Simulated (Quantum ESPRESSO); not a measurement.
# CdTe (F-43m): functionals and potentials for phonons, part 4 of 4

Aim: how far do the phonons of CdTe (F-43m) hang on the functional and the potentials?

Quantum ESPRESSO 7.5; DFT LDA, scalar-relativistic, plane waves, GBRV ultrasoft pseudopotentials.

So far, highest optical zone-centre mode (no LO-TO term) (cm⁻¹): step 6 (zone-centre analysis) 152; step 12 (PBE GBRV ultrasoft, cell volume +9.9 %) 133.

### 14. Modes along a direction of q (0 0 1)

Level of this step: DFT PBE, scalar-relativistic, plane waves, GBRV ultrasoft pseudopotentials (Quantum ESPRESSO).

Input file dynmat.in:

```
&input
   fildyn = 'g.dyn'
   asr = 'simple'
   fileig = 'dynmat.eig'
   q(1) = 0.0
   q(2) = 0.0
   q(3) = 1.0
/
```

The run is started by

```bash
$ dynmat.x -in dynmat.in > dynmat.out
```

The log of the run:

```text
[banner, memory and clock lines left out]
Program DYNMAT v.7.5

     Reading Dynamical Matrix from file g.dyn
     ...Force constants read
     ...epsilon and Z* read

     Polarizability (A^3 units)
     multiply by 0.225875 for Clausius-Mossotti correction
        59.347950    0.000000   -0.000000
         0.000000   59.347950    0.000000
        -0.000000   -0.000000   59.347950

     IR activities are in (D/A)^2/amu units

# mode   [cm-1]    [THz]      IR
    1     -0.00   -0.0000    0.0000
    2     -0.00   -0.0000    0.0000
    3      0.00    0.0000    0.0000
    4    133.12    3.9907    2.1935
    5    133.12    3.9907    2.1935
    6    153.09    4.5896    2.1935
```

Run time: 0.81 s. Hardware: 1 thread of AMD EPYC (Zen 3), shared host.

This step gave:

* highest mode moved by the LO-TO term: 153.1 cm⁻¹

Zone-centre frequencies as printed; negative means imaginary. Modes:

```tsv
mode	frequency (cm⁻¹)
1	0
2	0
3	0
4	133.1
5	133.1
6	153.1
```

The field moves one mode, from 133 to 153 cm⁻¹; the others stay.

### 15. Relaxing the cell and atoms, PBEsol, GBRV ultrasoft

The potential files change with the level, under the same file names as before.

This step: DFT PBEsol, scalar-relativistic, plane waves, GBRV ultrasoft pseudopotentials (Quantum ESPRESSO 7.5).

Input file relax.in:

```
&control
   calculation = 'vc-relax'
   prefix = 'x'
   outdir = './tmp'
   pseudo_dir = './pseudo'
   tprnfor = .true.
   tstress = .true.
   forc_conv_thr = 2.0d-05
   etot_conv_thr = 1.0d-07
   nstep = 40
/
&system
   ibrav = 0
   nat = 2
   ntyp = 2
   ecutwfc = 48
   ecutrho = 288.0
   occupations = 'fixed'
   nbnd = 11
/
&electrons
   conv_thr = 1.0d-11
   mixing_beta = 0.7
   electron_maxstep = 100
/
&ions
/
&cell
   press_conv_thr = 0.2
/
ATOMIC_SPECIES
 Cd    112.4140  Cd.upf
 Te    127.6000  Te.upf
CELL_PARAMETERS angstrom
     0.000000000    3.207242862    3.207242862
     3.207242862    0.000000000    3.207242862
     3.207242862    3.207242862    0.000000000
ATOMIC_POSITIONS crystal
 Cd     0.000000000   0.000000000   0.000000000
 Te     0.250000000   0.250000000   0.250000000
K_POINTS automatic
 6 6 6 0 0 0
```

The run is started by

```bash
$ OMP_NUM_THREADS=1 mpirun -n 4 pw.x -nk 4 -in relax.in > relax.out
```

The log of the run:

```text
[banners, grids, parts of the stress and lines that vanish by symmetry left out]
[banner, memory and clock lines left out]
Program PWSCF v.7.5

[...]
kinetic-energy cutoff     =      48.0000  Ry
     charge density cutoff     =     288.0000  Ry
     scf convergence threshold =      1.0E-11
[...]
energy convergence thresh.=      1.0E-07
     force convergence thresh. =      2.0E-05
     press convergence thresh. =      2.0E-01
     Exchange-correlation= SLA  PW   PSX  PSC
                           (   1   4  10   8   0   0   0)
[...]
24 Sym. Ops. (no inversion) found
[...]
number of k points=    16
[...]
End of self-consistent calculation
[...]
highest occupied, lowest unoccupied level (ev):     5.4017    6.1408
!    total energy              =    -140.97389047 Ry
[...]
convergence has been achieved in  12 iterations
[...]
kinetic-energy cutoff     =      48.0000  Ry
     charge density cutoff     =     288.0000  Ry
     scf convergence threshold =      1.0E-13
[...]
press convergence thresh. =      2.0E-01
     Exchange-correlation= SLA  PW   PSX  PSC
                           (   1   4  10   8   0   0   0)
[...]
24 Sym. Ops. (no inversion) found
[...]
number of k points=    16
[...]
End of self-consistent calculation
[...]
highest occupied, lowest unoccupied level (ev):     4.9265    5.5512
!    total energy              =    -140.97506952 Ry
[...]
convergence has been achieved in  16 iterations
[...]
atom    1 type  1   force =    -0.00000000    0.00000000    0.00000000
     atom    2 type  2   force =    -0.00000000    0.00000000    0.00000000
     Total force =     0.000000     Total SCF correction =     0.000000
[...]
total   stress  (Ry/bohr**3)                   (kbar)     P=       -0.71
[...]
XML data file, charge density, pseudopotentials, collected wavefunctions
```

Run time: 54 s. Hardware: 4 MPI ranks.

Step by step:

```tsv
step	energy less that of the first step (eV)	largest force (eV/Å)	pressure (GPa)	volume (Å³)
1	0.0000	0.0000	1.75	65.98
2	-0.0057	0.0000	1.33	66.57
3	-0.0102	0.0000	0.88	67.23
4	-0.0136	0.0000	0.25	68.22
5	-0.0140	0.0000	0.01	68.62
6	-0.0140	0.0000	0.00	68.64
7	-0.0160	0.0000	-0.07	68.64
```

```tsv
conventional cell, symmetrised	before	after	change
a (Å)	6.414	6.499	+1.3 %
b (Å)	6.414	6.499	+1.3 %
c (Å)	6.414	6.499	+1.3 %
volume (Å³/atom)	32.99	34.32	+4.0 %
```

The relaxed structure:

```
CELL_PARAMETERS angstrom
0.00000 3.24967 3.24967
3.24967 0.00000 3.24967
3.24967 3.24967 0.00000
ATOMIC_POSITIONS crystal
Cd 0.00000 0.00000 0.00000
Te 0.25000 0.25000 0.25000
```

This step gave:

| Property | Result |
| --- | --- |
| volume per atom | 34.32 Å³ |
| pressure | -0.071 GPa |
| gap on the k-mesh | 0.6247 eV |

The volume changes by +4.0 % from the cell with which this run began.

### 16. Self-consistent run for the response, PBEsol, GBRV ultrasoft

Input file scf.in:

```
&control
   calculation = 'scf'
   prefix = 'x'
   outdir = './tmp'
   pseudo_dir = './pseudo'
   tprnfor = .true.
   tstress = .true.
/
&system
   ibrav = 0
   nat = 2
   ntyp = 2
   ecutwfc = 40.0
   ecutrho = 240.0
   occupations = 'fixed'
   nbnd = 11
/
&electrons
   conv_thr = 1.0d-12
   mixing_beta = 0.7
   electron_maxstep = 100
/
ATOMIC_SPECIES
 Cd    112.4140  Cd.upf
 Te    127.6000  Te.upf
CELL_PARAMETERS angstrom
     0.000000000    3.249668334    3.249668334
     3.249668334    0.000000000    3.249668334
     3.249668334    3.249668334    0.000000000
ATOMIC_POSITIONS crystal
 Cd     0.000000000   0.000000000   0.000000000
 Te     0.250000000   0.250000000   0.250000000
K_POINTS automatic
 8 8 8 0 0 0
```

The run is started by

```bash
$ OMP_NUM_THREADS=1 mpirun -n 4 pw.x -nk 4 -in scf.in > scf.out
```

The log of the run:

```text
[banners, grids, parts of the stress and lines that vanish by symmetry left out]
[banner, memory and clock lines left out]
Program PWSCF v.7.5

[...]
kinetic-energy cutoff     =      40.0000  Ry
     charge density cutoff     =     240.0000  Ry
     scf convergence threshold =      1.0E-12
[...]
Exchange-correlation= SLA  PW   PSX  PSC
                           (   1   4  10   8   0   0   0)
[...]
24 Sym. Ops. (no inversion) found
[...]
number of k points=    29
[...]
End of self-consistent calculation
[...]
highest occupied, lowest unoccupied level (ev):     4.9228    5.5493
!    total energy              =    -140.97503349 Ry
[...]
convergence has been achieved in  12 iterations
[...]
atom    1 type  1   force =     0.00000000    0.00000000   -0.00000000
     atom    2 type  2   force =     0.00000000    0.00000000    0.00000000
     Total force =     0.000000     Total SCF correction =     0.000000
[...]
total   stress  (Ry/bohr**3)                   (kbar)     P=       -0.82
[...]
XML data file, charge density, pseudopotentials, collected wavefunctions
```

Wall time 13 s (4 MPI ranks); 51 s of CPU time.

Numbers from this step:

| Property | Result |
| --- | --- |
| pressure | -0.08200 GPa |
| gap on the k-mesh | 0.6265 eV |

### 17. Linear response at Γ, PBEsol, GBRV ultrasoft

It starts from a fresh copy of the ground state of step 16.

Input file ph.in:

```
phonons
&inputph
   prefix = 'x'
   outdir = './tmp'
   fildyn = 'g.dyn'
   tr2_ph = 1.0d-18
   epsil = .true.
/
0.000000000000 0.000000000000 0.000000000000
```

The run is started by

```bash
$ OMP_NUM_THREADS=1 mpirun -n 4 ph.x -nk 4 -in ph.in > ph.out
```

The log of the run:

```text
[banners, grids, parts of the stress and lines that vanish by symmetry left out]
[banner, memory and clock lines left out]
Program PHONON v.7.5

[...]
Exchange-correlation= PBESOL
                           (   1   4  10   8   0   0   0)
[...]
kinetic-energy cut-off    =      40.0000  Ry
     charge density cut-off    =     240.0000  Ry
     convergence threshold     =      1.0E-18
[...]
Exchange-correlation= PBESOL
                           (   1   4  10   8   0   0   0)
[...]
q = (   0.0000000   0.0000000   0.0000000 )
     25 Sym.Ops. (with q -> -q+G )
     G cutoff =  458.5190  (  29123 G-vectors)     FFT grid: ( 45, 45, 45)
     G cutoff =  305.6793  (  15905 G-vectors)  smooth grid: ( 36, 36, 36)
     number of k points=    29
[...]
Mode symmetry, T_d (-43m)  point group:
[...]
Dielectric constant
[...]
End of electric fields calculation
          Dielectric constant in cartesian axis
[...]
Ey  (        0.00000        2.25273        0.00000 )
      Ez  (        0.00000        0.00000        2.25273 )
           atom    2  Te    Mean Z*:       -2.30540
      Ex  (       -2.30540        0.00000        0.00000 )
      Ey  (        0.00000       -2.30540        0.00000 )
      Ez  (        0.00000        0.00000       -2.30540 )
          Effective charges Sum: Mean:       -0.05267
[...]
Effective charges (d Force / dE) in cartesian axis with asr applied:
           atom    1  Cd    Mean Z*:        2.27907
[...]
atom    2  Te    Mean Z*:       -2.27907
[...]
q = (    0.000000000   0.000000000   0.000000000 )
[...]
freq (    1) =      -0.064058 [THz] =      -2.136737 [cm-1]
     freq (    2) =      -0.064058 [THz] =      -2.136737 [cm-1]
     freq (    3) =      -0.064058 [THz] =      -2.136737 [cm-1]
     freq (    4) =       4.304018 [THz] =     143.566588 [cm-1]
     freq (    5) =       4.304018 [THz] =     143.566588 [cm-1]
     freq (    6) =       4.304018 [THz] =     143.566588 [cm-1]
[...]
Mode symmetry, T_d (-43m)  point group:
     freq (   1-   3) =         -2.1  [cm-1]   --> T_2  G_15 P_4   I+R
     freq (   4-   6) =        143.6  [cm-1]   --> T_2  G_15 P_4   I+R
```

It took 3 min on 4 MPI ranks.

Numbers from this step:

- miss of the charge sum rule: 0.05267 e
- largest acoustic frequency at the zone centre before the sum rule: -2.14 cm⁻¹
- highest optical zone-centre mode (no LO-TO term): 143.6 cm⁻¹
- lowest optical zone-centre mode: 143.6 cm⁻¹
- mean high-frequency dielectric constant: 11.08
- largest Born charge in size (third of the trace): 2.305 e

Born charge (rows field, columns displacement), before the sum rule (e), principal values of the symmetric part by kind of site:

```tsv
atom	atoms with these values	low	middle	high	mean
Cd1	1	2.25	2.25	2.25	2.25
Te2	1	-2.31	-2.31	-2.31	-2.31
```

In full for Te2:

```
-2.31  0.00  0.00
 0.00 -2.31  0.00
 0.00  0.00 -2.31
```

The acoustic modes at Γ come out as far as 2.1 cm⁻¹ from zero, where they should vanish, a small numerical error; the Born charges miss their sum rule by 0.053 e, too much: mesh or cutoff is short for the field response.

### 18. Modes with the sum rule, PBEsol, GBRV ultrasoft

Input file dynmat.in:

```
&input
   fildyn = 'g.dyn'
   asr = 'simple'
   fileig = 'dynmat.eig'
   lperm = .true.
/
```

The run is started by

```bash
$ dynmat.x -in dynmat.in > dynmat.out
```

The log of the run:

```text
[banners, grids, parts of the stress and lines that vanish by symmetry left out]
[banner, memory and clock lines left out]
Program DYNMAT v.7.5

     Reading Dynamical Matrix from file g.dyn
     ...Force constants read
     ...epsilon and Z* read
     A direction for q was not specified:TO-LO splitting will be absent

     Polarizability (A^3 units)
     multiply by 0.229428 for Clausius-Mossotti correction
        55.033178   -0.000000   -0.000000
        -0.000000   55.033178    0.000000
[...]
IR activities are in (D/A)^2/amu units

# mode   [cm-1]    [THz]      IR
    1     -0.00   -0.0000    0.0000
    2      0.00    0.0000    0.0000
    3      0.00    0.0000    0.0000
    4    143.58    4.3046    2.0052
    5    143.58    4.3046    2.0052
    6    143.58    4.3046    2.0052

Electronic dielectric permittivity tensor (relative, adimensional)
[...]
... with zone-center polar mode contributions
[...]
0.000000   14.098298    0.000000
         0.000000    0.000000   14.098298
```

Run time: 0.84 s. Hardware: 1 thread.

Numbers from this step:

| Item | Value |
| --- | --- |
| mean static dielectric constant | 14.10 |

Unit eigenvectors of the mass-weighted matrix after the sum rule; no LO-TO term. The modes at Γ (shares of kinetic energy by element, %):

```tsv
mode	frequency (cm⁻¹)	symmetry	Cd %	Te %
1	0.0	acoustic	47	53
2	0.0	acoustic	47	53
3	0.0	acoustic	47	53
4	143.6	T2	53	47
5	143.6	T2	53	47
6	143.6	T2	53	47
```

With PBEsol and GBRV ultrasoft the highest optical mode lies at 144 cm⁻¹, -5.3 % from the first level, in a cell 4.0 % larger.

### 19. A frozen mode, PBEsol, GBRV ultrasoft

The atoms are moved along one mode, by 0.015 Å at most in any Cartesian component, and the restoring forces give its frequency without the response code: a check of the response kernel of this functional.

Input file frozen.in:

```
&control
   calculation = 'scf'
   prefix = 'x'
   outdir = './tmp'
   pseudo_dir = './pseudo'
   tprnfor = .true.
/
&system
   ibrav = 0
   nat = 2
   ntyp = 2
   ecutwfc = 40.0
   ecutrho = 240.0
   occupations = 'fixed'
   nbnd = 11
/
&electrons
   conv_thr = 1.0d-11
   mixing_beta = 0.7
   electron_maxstep = 100
/
ATOMIC_SPECIES
 Cd    112.4140  Cd.upf
 Te    127.6000  Te.upf
CELL_PARAMETERS angstrom
     0.000000000    3.249668334    3.249668334
     3.249668334    0.000000000    3.249668334
     3.249668334    3.249668334    0.000000000
ATOMIC_POSITIONS crystal
 Cd     0.002307928   0.002307928  -0.002307928
 Te     0.247966566   0.247966566   0.252033434
K_POINTS automatic
 8 8 8 0 0 0
```

The run is started by

```bash
$ OMP_NUM_THREADS=1 mpirun -n 4 pw.x -nk 4 -in frozen.in > frozen.out
```

The log of the run:

```text
[banners, grids, parts of the stress and lines that vanish by symmetry left out]
[banner, memory and clock lines left out]
Program PWSCF v.7.5

[...]
kinetic-energy cutoff     =      40.0000  Ry
     charge density cutoff     =     240.0000  Ry
     scf convergence threshold =      1.0E-11
[...]
Exchange-correlation= SLA  PW   PSX  PSC
                           (   1   4  10   8   0   0   0)
[...]
4 Sym. Ops. (no inversion) found
[...]
number of k points=    95
[...]
End of self-consistent calculation
[...]
highest occupied, lowest unoccupied level (ev):     4.9453    5.5500
!    total energy              =    -140.97490094 Ry
[...]
convergence has been achieved in  12 iterations
[...]
atom    1 type  1   force =     0.00000000   -0.00000000   -0.00497079
     atom    2 type  2   force =    -0.00000000    0.00000000    0.00497079
     Total force =     0.007030     Total SCF correction =     0.000000

     XML data file, charge density, pseudopotentials, collected wavefunctions
```

Elapsed: 27 s, on 4 MPI ranks; 1.7 min of CPU time.

Numbers from this step:

```yaml
gap_on_the_k_mesh: 0.6047 eV
frequency_from_the_forces: 143.6 cm⁻¹
frequency_from_linear_response: 143.6 cm⁻¹
```

The forces give 143.6 cm⁻¹ against 143.6 cm⁻¹ from linear response after the sum rule.

### 20. The LO-TO splitting (0 0 1)

Input file dynmat.in:

```
&input
   fildyn = 'g.dyn'
   asr = 'simple'
   fileig = 'dynmat.eig'
   q(1) = 0.0
   q(2) = 0.0
   q(3) = 1.0
/
```

The run is started by

```bash
$ dynmat.x -in dynmat.in > dynmat.out
```

The log of the run:

```text
[banner, memory and clock lines left out]
Program DYNMAT v.7.5

     Reading Dynamical Matrix from file g.dyn
     ...Force constants read
     ...epsilon and Z* read

     Polarizability (A^3 units)
     multiply by 0.229428 for Clausius-Mossotti correction
        55.033178   -0.000000   -0.000000
        -0.000000   55.033178    0.000000
        -0.000000    0.000000   55.033178

     IR activities are in (D/A)^2/amu units

# mode   [cm-1]    [THz]      IR
    1     -0.00   -0.0000    0.0000
    2      0.00    0.0000    0.0000
    3      0.00    0.0000    0.0000
    4    143.58    4.3046    2.0052
    5    143.58    4.3046    2.0052
    6    161.99    4.8565    2.0052
```

Elapsed: 0.85 s, on 1 thread.

This step gave:

```yaml
highest_mode_moved_by_the_lo_to_term: 162.0 cm⁻¹
```

Zone-centre frequencies as printed; negative means imaginary. Modes:

```tsv
mode	frequency (cm⁻¹)
1	0
2	0
3	0
4	143.6
5	143.6
6	162
```

The field moves one mode, from 144 to 162 cm⁻¹; the others stay.

### 21. All levels side by side

Simple sum rule. Levels:

```tsv
functional	potentials	ecutwfc (Ry)	k mesh	volume (Å³/atom)	pressure (GPa)	gap (eV)	optical mode 1 (cm⁻¹)	optical mode 2 (cm⁻¹)	optical mode 3 (cm⁻¹)	mean ε∞	CPU time (s)
LDA	GBRV ultrasoft	40	8x8x8	32.99	0.05	0.594	151.7	151.7	151.7	11.88	705.7
PBE	GBRV ultrasoft	40	8x8x8	36.27	0.01	0.575	133.1	133.1	133.1	11.28	815.8
PBEsol	GBRV ultrasoft	40	8x8x8	34.32	-0.08	0.627	143.6	143.6	143.6	11.08	764.4
```

### 22. Results

* space group after relaxation: F-43m
* volume per atom: 33.0 Å³
* gap on the k-mesh: 0.594 eV
* highest optical zone-centre mode (no LO-TO term): 151.7 cm⁻¹
* highest mode moved by the LO-TO term (probably not converged in the k mesh): 168.1 cm⁻¹
* mean high-frequency dielectric constant (probably not converged in the k mesh): 11.9
* largest Born charge in size (third of the trace) (probably not converged in the k mesh): 2.27 e
* mean static dielectric constant (probably not converged in the k mesh): 14.6
* imaginary optical modes at the zone centre, first level (no q mesh in this session): none
* highest listed optical mode, LDA with GBRV ultrasoft: 151.7 cm⁻¹
* highest listed optical mode, PBE with GBRV ultrasoft: 133.1 cm⁻¹
* highest listed optical mode, PBEsol with GBRV ultrasoft: 143.6 cm⁻¹

In words: Counted from their means, the levels span 9.5 % in volume and 13.0 % in the highest listed mode. Levels with a larger cell give a softer mode. ε∞ runs from 11.08 to 11.88 over the levels. At the LDA level the optical modes of CdTe (F-43m) at the zone centre (no LO-TO term) lie at 152 cm⁻¹. Along the directions run, the highest mode that the macroscopic field moves lies at 168 cm⁻¹. Lattice motion raises the mean dielectric constant from 11.89 to 14.60. The Born charges miss their sum rule by 0.064 e, a sign that the k mesh or the cutoff is short for the field response. ε∞, the Born charges and what follows from them are probably not converged in the k mesh. The Lyddane-Sachs-Teller relation holds: (ωLO/ωTO)² is 1.23 and ε₀/ε∞ is 1.23. These are harmonic frequencies at zero temperature: anharmonic shifts and linewidths and thermal expansion are left out. Spin-orbit coupling is left out, which can matter for the heavy elements here.

[Host names and launcher messages were left out of these logs when they were recorded.]

[Logs are printed without paths, hosts, clocks, repeated set-up lines and the standing remarks that a program may print on its own settings, such as how far it seeks lower states.]

[Hosts, paths, dates, database ids (printed as entryN), source tags and the programs' standing remarks are cut or masked in the printed files.]
